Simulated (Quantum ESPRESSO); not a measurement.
Computed results, one entry a study.

```
! title: PbS (Galena): zone-centre phonons
! method: DFT LDA, scalar-relativistic, plane waves, PseudoDojo norm-conserving pseudopotentials
! program: Quantum ESPRESSO 7.5
! settings of one run: cutoff 62 Ry, 12×12×12 k-mesh, Gaussian occupations, smearing width 0.002 Ry, response threshold 1.00e-18, q point (0, 0, 0)
! notes: The database entry behind the starting cell differs from later determinations by our own check (about 0.1 % short). These are harmonic frequencies at zero temperature: anharmonic shifts and linewidths and thermal expansion are left out. Spin-orbit coupling is left out, which can matter for the heavy elements here.
! space group after relaxation: Fm-3m
! volume per atom: 25.0 Å³
! gap on the k-mesh: 0.0775 eV
! highest optical zone-centre mode (no LO-TO term): 69.4 cm⁻¹
! imaginary optical modes at the zone centre (no q mesh in this session): none
CELL_PARAMETERS angstrom
-2.92312 0.00000 2.92312
0.00000 2.92312 2.92312
-2.92312 2.92312 0.00000
ATOMIC_POSITIONS crystal
Pb 0.00000 0.00000 0.00000
S 0.50000 0.50000 0.50000
```

Measured cost of this study's runs, whether or not they are used above (LDA, PbS, 2 atoms), on shared hosts:

| program | run | k-mesh | cutoff | hardware | wall time |
| --- | --- | --- | --- | --- | --- |
| Quantum ESPRESSO's pw.x | SCF | 6×6×6 | 62 Ry | 4 MPI ranks of Arm Neoverse V1 | 3 s |
| Quantum ESPRESSO's pw.x | cell relaxation | 10×10×10 | 74 Ry | 4 MPI ranks of Arm Neoverse V1 | 72 s |
| Quantum ESPRESSO's pw.x | SCF | 12×12×12 | 62 Ry | 4 MPI ranks of Arm Neoverse V1 | 14 s |
| Quantum ESPRESSO's ph.x | phonons by linear response | 12×12×12 | 62 Ry | 4 MPI ranks of Arm Neoverse V1 | 3.1 min |
| Quantum ESPRESSO's dynmat.x | zone-centre modes, IR and Raman | 12×12×12 | 62 Ry | 1 thread of Arm Neoverse V1 | 0.46 s |

Each time is that of one step. Some steps read the files of earlier runs, which need not all be listed here.

[Host names and launcher messages were left out of these logs when they were recorded.]

[Logs are printed without paths, hosts, clocks, repeated set-up lines and the standing remarks that a program may print on its own settings, such as how far it seeks lower states.]

[Hosts, paths, dates, database ids (printed as entryN), source tags and the programs' standing remarks are cut or masked in the printed files.]
